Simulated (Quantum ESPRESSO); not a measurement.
## FeSb2: which magnetic order is lowest

Aim: find out which collinear order of FeSb2 costs least.

Main program and level: Quantum ESPRESSO 7.5; PBE; plane waves with GBRV 1.5 PBE potentials, no spin-orbit coupling.

Report form: the programs' logs are mostly left out.

### Step 1. The starting structure

It takes space group Pnnm (No. 58, orthorhombic). The conventional cell has a = 5.823 Å, b = 6.523 Å, c = 3.194 Å, α = 90.00°, β = 90.00°, γ = 90.00°. Fe has 6 Sb at 2.57 to 2.59 Å nearest. Sb has 3 Fe at 2.57 to 2.59 Å nearest. Farther neighbours are not listed.

The cell comes from the Crystallography Open Database.

### Step 2. Run 1, typed as ferro ++

The signs are those of the starting moments on the seeded atoms, the atoms that are given a moment.

The input, pw.in:

```
&CONTROL
  calculation = 'scf'
  prefix = 'pwscf'
  outdir = './tmp'
  pseudo_dir = './pseudo'
  disk_io = 'nowf'
/
&SYSTEM
  ibrav = 0
  celldm(1) = 8
  nat = 6
  ntyp = 2
  ecutwfc = 40
  ecutrho = 280
  nbnd = 61
  occupations = 'smearing'
  smearing = 'fd'
  degauss = 0.00367493
  nspin = 2
  starting_magnetization(1) = 0.175
  starting_magnetization(2) = 0
/
&ELECTRONS
  conv_thr = 1.2d-08
  electron_maxstep = 150
  mixing_beta = 0.3
/
ATOMIC_SPECIES
Fe     55.8450 fe_pbe_v1.5.uspp.F.UPF
Sb    121.7600 sb_pbe_v1.4.uspp.F.UPF
CELL_PARAMETERS alat
   1.3754844029620    0.0000000000000    0.0000000000000
   0.0000000000000    1.5408354388667    0.0000000000000
   0.0000000000000    0.0000000000000    0.7544731552568
ATOMIC_POSITIONS crystal
Fe      0.0000000000    0.0000000000    0.0000000000
Fe      0.5000000000    0.5000000000    0.5000000000
Sb      0.1882000000    0.6437000000    0.0000000000
Sb      0.8118000000    0.3563000000    0.0000000000
Sb      0.6882000000    0.8563000000    0.5000000000
Sb      0.3118000000    0.1437000000    0.5000000000
K_POINTS automatic
6 6 10 0 0 0
```

On the command line:

```console
$ OMP_NUM_THREADS=1 mpirun -n 4 pw.x -nk 4 -in pw.in > pw.out
```

The job ended after 5.6 min (4 MPI ranks of Arm Neoverse V2, shared host; peak memory 1.1 GiB; 23 min of CPU time).

Spin moment in the atom's sphere by atom:

```tsv
atom	spin moment in the atom's sphere (μB)
Fe1	0.991
Fe2	0.991
Sb3	-0.038
Sb4	-0.038
Sb5	-0.038
Sb6	-0.038
```

Numbers from this step:

| Property | Result |
| --- | --- |
| smearing term TS | 0.05803 eV |
| magnetization | 1.604 μB |
| absolute magnetization | 2.433 μB |
| final state | ferromagnetic |

Spin density in the ab plane at fractional z = 0.000, with atoms of Fe and Sb within 0.2 Å of it.

Ten even steps from '0' (0.0 e/Å³) to '9' (1.8 e/Å³), each cell a mean:
```
6200000000000014
1000000000000000
0000000000000000
0000000000000000
0000000000000000
0000000000000000
0000000000000000
0000000000000000
0000000000000000
0000000000000000
0000000000000000
0000000000000000
0000000000000000
0000000000000000
0000000000000000
3100000000000001
9400000000000017
```
Columns run along a (5.8 Å), rows up along b (6.5 Å). Atoms in or near the plane, at fractional coordinates: Fe at (0.00, 0.00), Sb at (0.19, 0.64), Sb at (0.81, 0.36).

Valence density in the ab plane at fractional z = 0.000, with atoms of Fe and Sb within 0.2 Å of it. It is the smooth field of the valence electrons, not physical close to the nuclei.

Ten steps, logarithmic in the rise over the least value, from '_' (0 e/Å³) to '@' (22 e/Å³), each cell a mean:
```
@@##--..________________..::++@@
++--::..______________......::++
::::::....____________..........
..::----::..__________________..
::==**##++::..________________..
::++%%@@##==..________________..
::++%%%%##--....______________..
::--++++==::....______..........
....::::::....____....::----::::
....______________..::==**##++--
..________________..::++%%@@##--
..________________..::++##%%**--
..__________________..--==++==::
....__________________..::::::::
--::........____________....::::
%%++::....________________..--##
@@%%--....______________..::**@@
```
Columns run along a (5.8 Å), rows up along b (6.5 Å). Atoms in or near the plane, at fractional coordinates: Fe at (0.00, 0.00), Sb at (0.19, 0.64), Sb at (0.81, 0.36).

### Step 3. Run 2 (antiferro q=(0,0,1/2) +−+−)

This order needs a doubled cell of 12 atoms. The wavevector q is in fractions of the reciprocal vectors of the crystal's primitive cell, as the cells of these inputs are built from it; moments change sign between cells as cos(2π q·R).

The input, pw.in:

```
&CONTROL
  calculation = 'scf'
  prefix = 'pwscf'
  outdir = './tmp'
  pseudo_dir = './pseudo'
  disk_io = 'nowf'
/
&SYSTEM
  ibrav = 0
  celldm(1) = 8
  nat = 12
  ntyp = 3
  ecutwfc = 40
  ecutrho = 280
  nbnd = 112
  occupations = 'smearing'
  smearing = 'fd'
  degauss = 0.00367493
  nspin = 2
  starting_magnetization(1) = 0.175
  starting_magnetization(2) = -0.175
  starting_magnetization(3) = 0
/
&ELECTRONS
  conv_thr = 2.4d-08
  electron_maxstep = 150
  mixing_beta = 0.3
/
ATOMIC_SPECIES
Fe1    55.8450 fe_pbe_v1.5.uspp.F.UPF
Fe2    55.8450 fe_pbe_v1.5.uspp.F.UPF
Sb    121.7600 sb_pbe_v1.4.uspp.F.UPF
CELL_PARAMETERS alat
   1.3754844029620    0.0000000000000    0.0000000000000
   0.0000000000000    1.5408354388667    0.0000000000000
   0.0000000000000    0.0000000000000    1.5089463105137
ATOMIC_POSITIONS crystal
Fe1     0.0000000000    0.0000000000    0.0000000000
Fe2     0.0000000000    0.0000000000    0.5000000000
Fe1     0.5000000000    0.5000000000    0.2500000000
Fe2     0.5000000000    0.5000000000    0.7500000000
Sb      0.1882000000    0.6437000000    0.0000000000
Sb      0.1882000000    0.6437000000    0.5000000000
Sb      0.8118000000    0.3563000000    0.0000000000
Sb      0.8118000000    0.3563000000    0.5000000000
Sb      0.6882000000    0.8563000000    0.2500000000
Sb      0.6882000000    0.8563000000    0.7500000000
Sb      0.3118000000    0.1437000000    0.2500000000
Sb      0.3118000000    0.1437000000    0.7500000000
K_POINTS automatic
6 6 5 0 0 0
```

Run time: 14 min. Hardware: 4 MPI ranks; peak memory 2.2 GiB.

Spin moment in the atom's sphere by atom:

```tsv
atom	spin moment in the atom's sphere (μB)
Fe1	0.648
Fe2	-0.648
Fe3	0.648
Fe4	-0.648
Sb5	-0.011
Sb6	0.011
Sb7	-0.011
Sb8	0.011
Sb9	-0.011
Sb10	0.011
Sb11	-0.011
Sb12	0.011
```

This step gave:

| Item | Value |
| --- | --- |
| smearing term TS | 0.03724 eV |
| magnetization | 0 μB |
| absolute magnetization | 3.088 μB |
| final state | antiferromagnetic |

Spin density in the ab plane at fractional z = 0.000, with atoms of Fe and Sb within 0.2 Å of it.

Ten even steps from '0' (0.0 e/Å³) to '9' (1.2 e/Å³), each cell a mean:
```
4200000000000015
0000000000000000
0000000000000000
0000000000000000
0000000000000000
0000000000000000
0000000000000000
0000000000000000
0000000000000000
0000000000000000
0000000000000000
0000000000000000
0000000000000000
0000000000000000
0000000000000000
1100000000000001
9610000000000028
```
Columns run along a (5.8 Å), rows up along b (6.5 Å). Atoms in or near the plane, at fractional coordinates: Fe at (0.00, 0.00), Sb at (0.19, 0.64), Sb at (0.81, 0.36).

Valence density in the ab plane at fractional z = 0.000, with atoms of Fe and Sb within 0.2 Å of it. It is the smooth field of the valence electrons, not physical close to the nuclei.

Values in e/Å³, 17 rows by 16 columns, each cell a mean:
```
19  7  1  0  0  0  0  0  0  0  0  0  0  0  2 14
 3  1  0  0  0  0  0  0  0  0  0  0  0  0  1  2
 0  0  0  0  0  0  0  0  0  0  0  0  0  0  0  0
 0  1  1  1  1  0  0  0  0  0  0  0  0  0  0  0
 0  1  4  6  3  1  0  0  0  0  0  0  0  0  0  0
 1  3 11 14  7  1  0  0  0  0  0  0  0  0  0  0
 1  2  9 11  6  1  0  0  0  0  0  0  0  0  0  0
 0  1  2  3  2  1  0  0  0  0  0  0  0  0  0  0
 0  0  0  0  0  0  0  0  0  0  0  0  1  1  1  0
 0  0  0  0  0  0  0  0  0  0  0  2  5  7  3  1
 0  0  0  0  0  0  0  0  0  0  1  3 11 14  7  1
 0  0  0  0  0  0  0  0  0  0  0  2  8 11  5  1
 0  0  0  0  0  0  0  0  0  0  0  1  2  3  1  1
 0  0  0  0  0  0  0  0  0  0  0  0  0  1  1  0
 1  1  0  0  0  0  0  0  0  0  0  0  0  0  0  1
 9  3  1  0  0  0  0  0  0  0  0  0  0  0  1  6
22 10  1  0  0  0  0  0  0  0  0  0  0  0  3 19
```
Columns run along a (5.8 Å), rows up along b (6.5 Å). Atoms in or near the plane, at fractional coordinates: Fe at (0.00, 0.00), Sb at (0.19, 0.64), Sb at (0.81, 0.36).

### Step 4. Run 3, typed as antiferro +−

The input, pw.in:

```
&CONTROL
  calculation = 'scf'
  prefix = 'pwscf'
  outdir = './tmp'
  pseudo_dir = './pseudo'
  disk_io = 'nowf'
/
&SYSTEM
  ibrav = 0
  celldm(1) = 8
  nat = 6
  ntyp = 3
  ecutwfc = 40
  ecutrho = 280
  nbnd = 58
  occupations = 'smearing'
  smearing = 'fd'
  degauss = 0.00367493
  nspin = 2
  starting_magnetization(1) = 0.175
  starting_magnetization(2) = -0.175
  starting_magnetization(3) = 0
/
&ELECTRONS
  conv_thr = 1.2d-08
  electron_maxstep = 150
  mixing_beta = 0.3
/
ATOMIC_SPECIES
Fe1    55.8450 fe_pbe_v1.5.uspp.F.UPF
Fe2    55.8450 fe_pbe_v1.5.uspp.F.UPF
Sb    121.7600 sb_pbe_v1.4.uspp.F.UPF
CELL_PARAMETERS alat
   1.3754844029620    0.0000000000000    0.0000000000000
   0.0000000000000    1.5408354388667    0.0000000000000
   0.0000000000000    0.0000000000000    0.7544731552568
ATOMIC_POSITIONS crystal
Fe1     0.0000000000    0.0000000000    0.0000000000
Fe2     0.5000000000    0.5000000000    0.5000000000
Sb      0.1882000000    0.6437000000    0.0000000000
Sb      0.8118000000    0.3563000000    0.0000000000
Sb      0.6882000000    0.8563000000    0.5000000000
Sb      0.3118000000    0.1437000000    0.5000000000
K_POINTS automatic
6 6 10 0 0 0
```

The job ended after 5.1 min (4 MPI ranks; peak memory 1.4 GiB).

Spin moment in the atom's sphere by atom:

```tsv
atom	spin moment in the atom's sphere (μB)
Fe1	1.30
Fe2	-1.30
Sb3	0.01
Sb4	0.01
Sb5	-0.01
Sb6	-0.01
```

Numbers from this step:

* smearing term TS: 0.04317 eV
* magnetization: 0 μB
* absolute magnetization: 3.014 μB
* final state: antiferromagnetic

### Step 5. Run 4, typed as antiferro q=(0,1/2,0) +−+−

The cell is doubled to 12 atoms to hold this order.

The input, pw.in:

```
&CONTROL
  calculation = 'scf'
  prefix = 'pwscf'
  outdir = './tmp'
  pseudo_dir = './pseudo'
  disk_io = 'nowf'
/
&SYSTEM
  ibrav = 0
  celldm(1) = 8
  nat = 12
  ntyp = 3
  ecutwfc = 40
  ecutrho = 280
  nbnd = 112
  occupations = 'smearing'
  smearing = 'fd'
  degauss = 0.00367493
  nspin = 2
  starting_magnetization(1) = 0.175
  starting_magnetization(2) = -0.175
  starting_magnetization(3) = 0
/
&ELECTRONS
  conv_thr = 2.4d-08
  electron_maxstep = 150
  mixing_beta = 0.3
/
ATOMIC_SPECIES
Fe1    55.8450 fe_pbe_v1.5.uspp.F.UPF
Fe2    55.8450 fe_pbe_v1.5.uspp.F.UPF
Sb    121.7600 sb_pbe_v1.4.uspp.F.UPF
CELL_PARAMETERS alat
   1.3754844029620    0.0000000000000    0.0000000000000
   0.0000000000000    3.0816708777335    0.0000000000000
   0.0000000000000    0.0000000000000    0.7544731552568
ATOMIC_POSITIONS crystal
Fe1     0.0000000000    0.0000000000    0.0000000000
Fe2     0.0000000000    0.5000000000    0.0000000000
Fe1     0.5000000000    0.2500000000    0.5000000000
Fe2     0.5000000000    0.7500000000    0.5000000000
Sb      0.1882000000    0.3218500000    0.0000000000
Sb      0.1882000000    0.8218500000    0.0000000000
Sb      0.8118000000    0.1781500000    0.0000000000
Sb      0.8118000000    0.6781500000    0.0000000000
Sb      0.6882000000    0.4281500000    0.5000000000
Sb      0.6882000000    0.9281500000    0.5000000000
Sb      0.3118000000    0.0718500000    0.5000000000
Sb      0.3118000000    0.5718500000    0.5000000000
K_POINTS automatic
6 3 10 0 0 0
```

Wall time 14 min (4 MPI ranks); peak memory 2.2 GiB.

Numbers from this step:

* smearing term TS: 0.09340 eV
* magnetization: 0 μB
* absolute magnetization: 5.496 μB
* final state: antiferromagnetic
* largest moment: 1.157 μB

### Step 6. Run 5, typed as antiferro q=(1/2,0,0) +−+−

This order needs a doubled cell of 12 atoms.

The input, pw.in:

```
&CONTROL
  calculation = 'scf'
  prefix = 'pwscf'
  outdir = './tmp'
  pseudo_dir = './pseudo'
  disk_io = 'nowf'
/
&SYSTEM
  ibrav = 0
  celldm(1) = 8
  nat = 12
  ntyp = 3
  ecutwfc = 40
  ecutrho = 280
  nbnd = 112
  occupations = 'smearing'
  smearing = 'fd'
  degauss = 0.00367493
  nspin = 2
  starting_magnetization(1) = 0.175
  starting_magnetization(2) = -0.175
  starting_magnetization(3) = 0
/
&ELECTRONS
  conv_thr = 2.4d-08
  electron_maxstep = 150
  mixing_beta = 0.3
/
ATOMIC_SPECIES
Fe1    55.8450 fe_pbe_v1.5.uspp.F.UPF
Fe2    55.8450 fe_pbe_v1.5.uspp.F.UPF
Sb    121.7600 sb_pbe_v1.4.uspp.F.UPF
CELL_PARAMETERS alat
   2.7509688059240    0.0000000000000    0.0000000000000
   0.0000000000000    1.5408354388667    0.0000000000000
   0.0000000000000    0.0000000000000    0.7544731552568
ATOMIC_POSITIONS crystal
Fe1     0.0000000000    0.0000000000    0.0000000000
Fe2     0.5000000000    0.0000000000    0.0000000000
Fe1     0.2500000000    0.5000000000    0.5000000000
Fe2     0.7500000000    0.5000000000    0.5000000000
Sb      0.0941000000    0.6437000000    0.0000000000
Sb      0.5941000000    0.6437000000    0.0000000000
Sb      0.4059000000    0.3563000000    0.0000000000
Sb      0.9059000000    0.3563000000    0.0000000000
Sb      0.3441000000    0.8563000000    0.5000000000
Sb      0.8441000000    0.8563000000    0.5000000000
Sb      0.1559000000    0.1437000000    0.5000000000
Sb      0.6559000000    0.1437000000    0.5000000000
K_POINTS automatic
3 6 10 0 0 0
```

Wall time 15 min (4 MPI ranks); peak memory 2.2 GiB.

Numbers from this step:

| Item | Value |
| --- | --- |
| smearing term TS | 0.09883 eV |
| magnetization | 0 μB |
| absolute magnetization | 5.392 μB |
| final state | antiferromagnetic |
| largest moment | 1.143 μB |

### Step 7. Run 6, typed as no spin polarisation

The input, pw.in:

```
&CONTROL
  calculation = 'scf'
  prefix = 'pwscf'
  outdir = './tmp'
  pseudo_dir = './pseudo'
  disk_io = 'nowf'
/
&SYSTEM
  ibrav = 0
  celldm(1) = 8
  nat = 6
  ntyp = 2
  ecutwfc = 40
  ecutrho = 280
  nbnd = 58
  occupations = 'smearing'
  smearing = 'fd'
  degauss = 0.00367493
/
&ELECTRONS
  conv_thr = 1.2d-08
  electron_maxstep = 150
  mixing_beta = 0.3
/
ATOMIC_SPECIES
Fe     55.8450 fe_pbe_v1.5.uspp.F.UPF
Sb    121.7600 sb_pbe_v1.4.uspp.F.UPF
CELL_PARAMETERS alat
   1.3754844029620    0.0000000000000    0.0000000000000
   0.0000000000000    1.5408354388667    0.0000000000000
   0.0000000000000    0.0000000000000    0.7544731552568
ATOMIC_POSITIONS crystal
Fe      0.0000000000    0.0000000000    0.0000000000
Fe      0.5000000000    0.5000000000    0.5000000000
Sb      0.1882000000    0.6437000000    0.0000000000
Sb      0.8118000000    0.3563000000    0.0000000000
Sb      0.6882000000    0.8563000000    0.5000000000
Sb      0.3118000000    0.1437000000    0.5000000000
K_POINTS automatic
6 6 10 0 0 0
```

Elapsed: 1.7 min, on 4 MPI ranks; peak memory 0.78 GiB; 6.7 min of CPU time.

Numbers from this step:

```yaml
smearing_term_ts: 0.01586 eV
final_state: non-magnetic (no spin polarisation)
```

### Step 8. Energies of the orders

An order is kept where moments of 0.15 μB or more survive with the typed signs; meshes match where a doubled cell samples the same k points as the first cell.

Orders:

```tsv
start	final state	typed order kept	energy over the lowest (meV a seeded atom)	largest site moment (μB)	net moment (μB a cell of the first run)	mesh matched	CPU time (s)
ferro ++	ferromagnetic	yes	25.28	0.991	1.604	yes	1351
antiferro q=(0,0,1/2) +-+-	antiferromagnetic	yes	2.462	0.648	0	yes	3319
antiferro +-	antiferromagnetic	yes	0	1.305	0	yes	1224
antiferro q=(0,1/2,0) +-+-	antiferromagnetic	yes	9.259	1.157	0	yes	3465
antiferro q=(1/2,0,0) +-+-	antiferromagnetic	yes	18.86	1.143	0	yes	3701
no spin polarisation	non-magnetic	-	7.41	0	0	yes	403.1
```

### Step 9. Results

```json
{
  "lowest state found": "antiferromagnetic (from antiferro +-)",
  "largest site moment": "1.30 μB",
  "next state with moments": "antiferromagnetic, 2.46 meV a seeded atom higher",
  "state without moments": "7.41 meV a seeded atom higher"
}
```

In words: The two lowest states lie so close that the mesh, the smearing, the functional or spin–orbit coupling could swap them. At this level spin polarisation gains little. The smearing terms TS of the orders run from 9.3 to 29 meV a seeded atom, so the differences would change at a smaller width: an order with a larger TS is lowered more by the smearing. This is the lowest of 6 collinear or spinless starts, no proof of the ground state.

[Logs and program files are shortened in this print: banners, set-up blocks, solver, clock and traceback lines can be left out without a mark of their own.]

[Logs are printed without paths, hosts, clocks, repeated set-up lines and the standing remarks that a program may print on its own settings, such as how far it seeks lower states.]

[Hosts, paths, dates, database ids (printed as entryN), source tags and the programs' standing remarks are cut or masked in the printed files.]

[Where a cell is said to come from a database of computed structures, the database is the Materials Project.]
